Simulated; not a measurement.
# Tc of YbP (Fm-3m) from its phonons

Aim: the phonon-mediated transition temperature of YbP (Fm-3m) at ambient pressure, over a range of μ*. The cell shown first is a relaxed one, from steps not shown here.

Program: an electronic-structure code. Level of theory: DFT PBEsol, scalar-relativistic, plane waves, PAW. Results are calculated unless marked as measured.

This is a report of a sequence of runs, with most program output left out.

## Step 1: The cell after earlier relaxation steps

Symmetry: Fm-3m, No. 225, cubic system. The conventional cell has a = 5.516 Å, b = 5.516 Å, c = 5.516 Å, α = 90.00°, β = 90.00°, γ = 90.00°. Nearest to Yb lie 6 P at 2.76 Å. Nearest to P lie 6 Yb at 2.76 Å. Farther neighbours are not listed.

## Step 2: Coupling and resistivity: q 2×2×2, k 8×8×8, scattering 12×12×12

The run that gives the couplings also evaluates McMillan's and Allen and Dynes's formulas and, where asked, the Eliashberg equations, over a range of μ*.

Contents of input.yaml:

```yaml
crystal:
  lattice:
    - [0.0, 2.7580056337, 2.7580056337]
    - [2.7580056337, 0.0, 2.7580056337]
    - [2.7580056337, 2.7580056337, 0.0]
  atoms:
    - { symbol: Yb, position: [0.5, 0.5, 0.5] }
    - { symbol: P, position: [0.0, 0.0, 0.0] }
kpoints:
  mp_grid: { grid: [8, 8, 8] }
hamiltonian:
  xc: pbesol
scf:
  occupations: { method: methfessel_paxton, width: 0.2 }
output:
  eigenvalues: true
phonons:
  method: dfpt
  qmesh: [2, 2, 2]
  temperatures: { t_max: 1000, t_step: 50 }
  qpath:
    path:
      - [[0.0, 0.0, 0.0], [0.5, 0.0, 0.5], [0.625, 0.25, 0.625]]
      - [[0.375, 0.375, 0.75], [0.0, 0.0, 0.0], [0.5, 0.5, 0.5], [0.5, 0.25, 0.75], [0.5, 0.0, 0.5]]
    npoints: 10
  electrical_resistivity:
    mesh: [12, 12, 12]
    temperatures: [20.0, 50.0, 77.0, 100.0, 150.0, 200.0, 300.0, 400.0, 600.0, 800.0]
  superconductivity: { mesh: [12, 12, 12] }
```

Run with:

```console
> dft run input.yaml --threads 4 --pin off --max-ram 10240MiB --backend cpu --events-out ev --progress --plain --runs-dir out
```

Elapsed: 99 s, on 4 threads of Arm Neoverse V1, shared host; peak memory 1.8 GiB.

Numbers from this step:

* volume per atom: 20.98 Å³
* metallic on mesh: yes
* gap on the k-mesh: 0 eV
* zero point energy: 0.06370 eV/cell
* share of imaginary modes in the plain interpolation between solved wavevectors: 0
* highest frequency, solved or plainly interpolated: 268.8 cm⁻¹
* Debye temperature (second moment): 350 K
* resistivity at 300 K: 9.647 μΩ cm
* coupling constant λ: 0.1447
* density of states at the Fermi level: 1.61 states/eV a spin and cell
* log mean phonon energy ħω_log: 20.28 meV
* transport coupling constant λ_tr: 0.1713, 0.1713, 0.1713 (xx, yy, zz)
* Drude plasma energy: 4.22, 4.22, 4.22 eV (xx, yy, zz)
* resistivity times mean free path: 8.605, 8.605, 8.605 × 10⁻¹⁶ Ω m² (xx, yy, zz)
* second-moment phonon energy ħω₂: 24.98 meV
* coupling λ by branch: 0.0216, 0.0184, 0.0165, 0.038, 0.0281, 0.0221 (branches by rank of frequency)

An empty cell: under 1 mK by a formula, or no transition down to the floor of the Eliashberg search. Transition temperatures:

```csv
μ*,McMillan Tc (K),Allen–Dynes Tc (K)
0.08,-,-
0.1,-,-
0.12,-,-
0.13,-,-
0.14,-,-
0.16,-,-
0.2,-,-
```

## Step 3: Resistivity: q 3×3×3, k 9×9×9, scattering 12×12×12

The next rung changes the q mesh, which sets the reach of the force constants and couplings; the k mesh of the density and its response.

Edit input.yaml of step 2 so:

```diff
@@ -9,3 +9,3 @@
 kpoints:
-  mp_grid: { grid: [8, 8, 8] }
+  mp_grid: { grid: [9, 9, 9] }
 hamiltonian:
@@ -18,3 +18,3 @@
   method: dfpt
-  qmesh: [2, 2, 2]
+  qmesh: [3, 3, 3]
   temperatures: { t_max: 1000, t_step: 50 }
```

Elapsed: 3.7 min, on 4 threads; peak memory 3 GiB.

Numbers from this step:

```
zero point energy                                 : 0.06334 eV/cell
highest frequency, solved or plainly interpolated : 269.9 cm⁻¹
Debye temperature (second moment)                 : 348 K
resistivity at 300 K                              : 9.587 μΩ cm
coupling constant λ                               : 0.1446
log mean phonon energy ħω_log                     : 20.32 meV
transport coupling constant λ_tr                  : 0.1708, 0.1708, 0.1708 (xx, yy, zz)
second-moment phonon energy ħω₂                   : 24.91 meV
coupling λ by branch                              : 0.0218, 0.018, 0.0151, 0.0395, 0.0287, 0.0216 (branches by rank of frequency)
```

An empty cell: under 1 mK by a formula, or no transition down to the floor of the Eliashberg search. Transition temperatures:

```csv
μ*,McMillan Tc (K),Allen–Dynes Tc (K)
0.08,-,-
0.1,-,-
0.12,-,-
0.13,-,-
0.14,-,-
0.16,-,-
0.2,-,-
```

The value for the log mean phonon energy ħω_log stays at 20.3 meV, as in step 2 (changed since: k-mesh 9×9×9 and q mesh 3×3×3).

## Step 4: Resistivity: q 4×4×4, k 12×12×12, scattering 16×16×16

The next rung changes the q mesh, which sets the reach of the force constants and couplings; the k mesh of the density and its response; the scattering mesh, which samples the Fermi surface.

input.yaml, the sections that differ from step 3:

```yaml
kpoints:
  mp_grid: { grid: [12, 12, 12] }
phonons:
  method: dfpt
  qmesh: [4, 4, 4]
  temperatures: { t_max: 1000, t_step: 50 }
  qpath:
    path:
      - [[0.0, 0.0, 0.0], [0.5, 0.0, 0.5], [0.625, 0.25, 0.625]]
      - [[0.375, 0.375, 0.75], [0.0, 0.0, 0.0], [0.5, 0.5, 0.5], [0.5, 0.25, 0.75], [0.5, 0.0, 0.5]]
    npoints: 10
  electrical_resistivity:
    mesh: [16, 16, 16]
    temperatures: [20.0, 50.0, 77.0, 100.0, 150.0, 200.0, 300.0, 400.0, 600.0, 800.0]
  superconductivity: { mesh: [16, 16, 16] }
# crystal, hamiltonian, scf, output: as in step 3
```

The job ended after 15 min (4 threads; peak memory 6.7 GiB).

Numbers from this step:

* zero point energy: 0.06319 eV/cell
* highest frequency, solved or plainly interpolated: 269 cm⁻¹
* Debye temperature (second moment): 347 K
* resistivity at 300 K: 9.549 μΩ cm
* coupling constant λ: 0.1499
* density of states at the Fermi level: 1.607 states/eV a spin and cell
* log mean phonon energy ħω_log: 19.9 meV
* transport coupling constant λ_tr: 0.1763, 0.1763, 0.1763 (xx, yy, zz)
* Drude plasma energy: 4.249, 4.249, 4.249 eV (xx, yy, zz)
* resistivity times mean free path: 8.49, 8.49, 8.49 × 10⁻¹⁶ Ω m² (xx, yy, zz)
* second-moment phonon energy ħω₂: 24.74 meV
* coupling λ by branch: 0.0232, 0.0186, 0.015, 0.0424, 0.029, 0.0217 (branches by rank of frequency)

An empty cell: under 1 mK by a formula, or no transition down to the floor of the Eliashberg search. Transition temperatures:

```csv
μ*,McMillan Tc (K),Allen–Dynes Tc (K)
0.08,-,-
0.1,-,-
0.12,-,-
0.13,-,-
0.14,-,-
0.16,-,-
0.2,-,-
```

The Eliashberg function α²F has structure finer than the step of the table below, so its rows give means over 1 meV, whole bins alone (the curve runs from 0.13 to 33.2 meV). Peaks (meV: height): α²F 31.1: 0.662; α²F tr 28.8: 0.430, 31.1: 0.820.

Eliashberg function α²F against phonon energy; means over each step:

```csv
phonon energy (meV),α²F,α²F tr
1,2.6e-5,0
2,6.8e-4,1.3e-4
3,0.00167,6.4e-4
4,0.00259,0.00144
5,0.00352,0.00248
6,0.00452,0.00354
7,0.00601,0.00493
8,0.00947,0.00761
9,0.0235,0.0192
10,0.0385,0.0352
11,0.0439,0.0472
12,0.0513,0.0617
13,0.0397,0.0482
14,0.0354,0.0424
15,0.0389,0.0547
16,0.00757,0.0130
17,5.8e-5,1.1e-4
18,0,0
19,0,0
20,0,0
21,0,0
22,0,0
23,0,0
24,0,0
25,0,0
26,0,0
27,0.0108,0.0159
28,0.181,0.258
29,0.268,0.375
30,0.278,0.349
31,0.463,0.526
32,0.170,0.204
```

The Eliashberg function α²F has structure finer than the step of the table below, so its rows give means over 1 meV, whole bins alone (the curve runs from 0.13 to 33.2 meV). Peaks (meV: height): α²F 31.1: 0.662; Yb 12.1: 0.0597, 12.9: 0.0516, 14.7: 0.0515, 31.1: 0.062; P 31.1: 0.600.

Table of Eliashberg function α²F by phonon energy; means over each step:

```csv
phonon energy (meV),α²F,Yb,P
1,2.6e-5,2.3e-5,0
2,6.8e-4,5.9e-4,1.1e-4
3,0.00167,0.00139,2.4e-4
4,0.00259,0.00221,3.7e-4
5,0.00352,0.00301,5.3e-4
6,0.00452,0.00386,6.2e-4
7,0.00601,0.00521,8.0e-4
8,0.00947,0.00832,0.00118
9,0.0235,0.0208,0.00271
10,0.0385,0.0345,0.00403
11,0.0439,0.0400,0.00386
12,0.0513,0.0480,0.00330
13,0.0397,0.0382,0.00153
14,0.0354,0.0342,0.00112
15,0.0389,0.0382,7.4e-4
16,0.00757,0.00745,1.2e-4
17,5.8e-5,5.8e-5,0
18,0,0,0
19,0,0,0
20,0,0,0
21,0,0,0
22,0,0,0
23,0,0,0
24,0,0,0
25,0,0,0
26,0,0,0
27,0.0108,6.2e-5,0.0107
28,0.181,0.00275,0.178
29,0.268,0.0110,0.257
30,0.278,0.0177,0.260
31,0.463,0.0424,0.421
32,0.170,0.0141,0.156
```

## Step 5: Outcome

```yaml
meshes: q 4×4×4, k 12×12×12, scattering 16×16×16
coupling_constant_lambda: 0.150
log_mean_phonon_energy_omega_log: 19.9 meV
```

In the last run (PBEsol, q 4×4×4, k 12×12×12, scattering 16×16×16), with λ = 0.15 and ħω_log = 19.9 meV, Tc at μ* = 0.13 is under 1 mK by the formulas. In that run Allen and Dynes's formula gives no transition above 0.05 K at μ* = 0.10 or more. By the run's own test λ is not converged in the fine mesh: it moves by 24 % between the two finest. The run's transport test calls it not converged in the mesh; ρ(300 K) moves by 4 % in the component that moves most. Over the runs, λ takes the values 0.145, 0.145 and 0.150, in the order shown. In this family the pairing and the mass enhancement may come from spin or valence fluctuations and not from phonons. μ* is a typed number, phonons are harmonic, and spin fluctuations are left out; with λ this near or under μ*(1 + 0.62 λ), the formulas give Tc only to its order of magnitude, or none.

[Logs are printed without paths, hosts, clocks, repeated set-up lines and the standing remarks that a program may print on its own settings, such as how far it seeks lower states.]

[Hosts, paths, dates, database ids (printed as entryN), source tags and the programs' standing remarks are cut or masked in the printed files.]
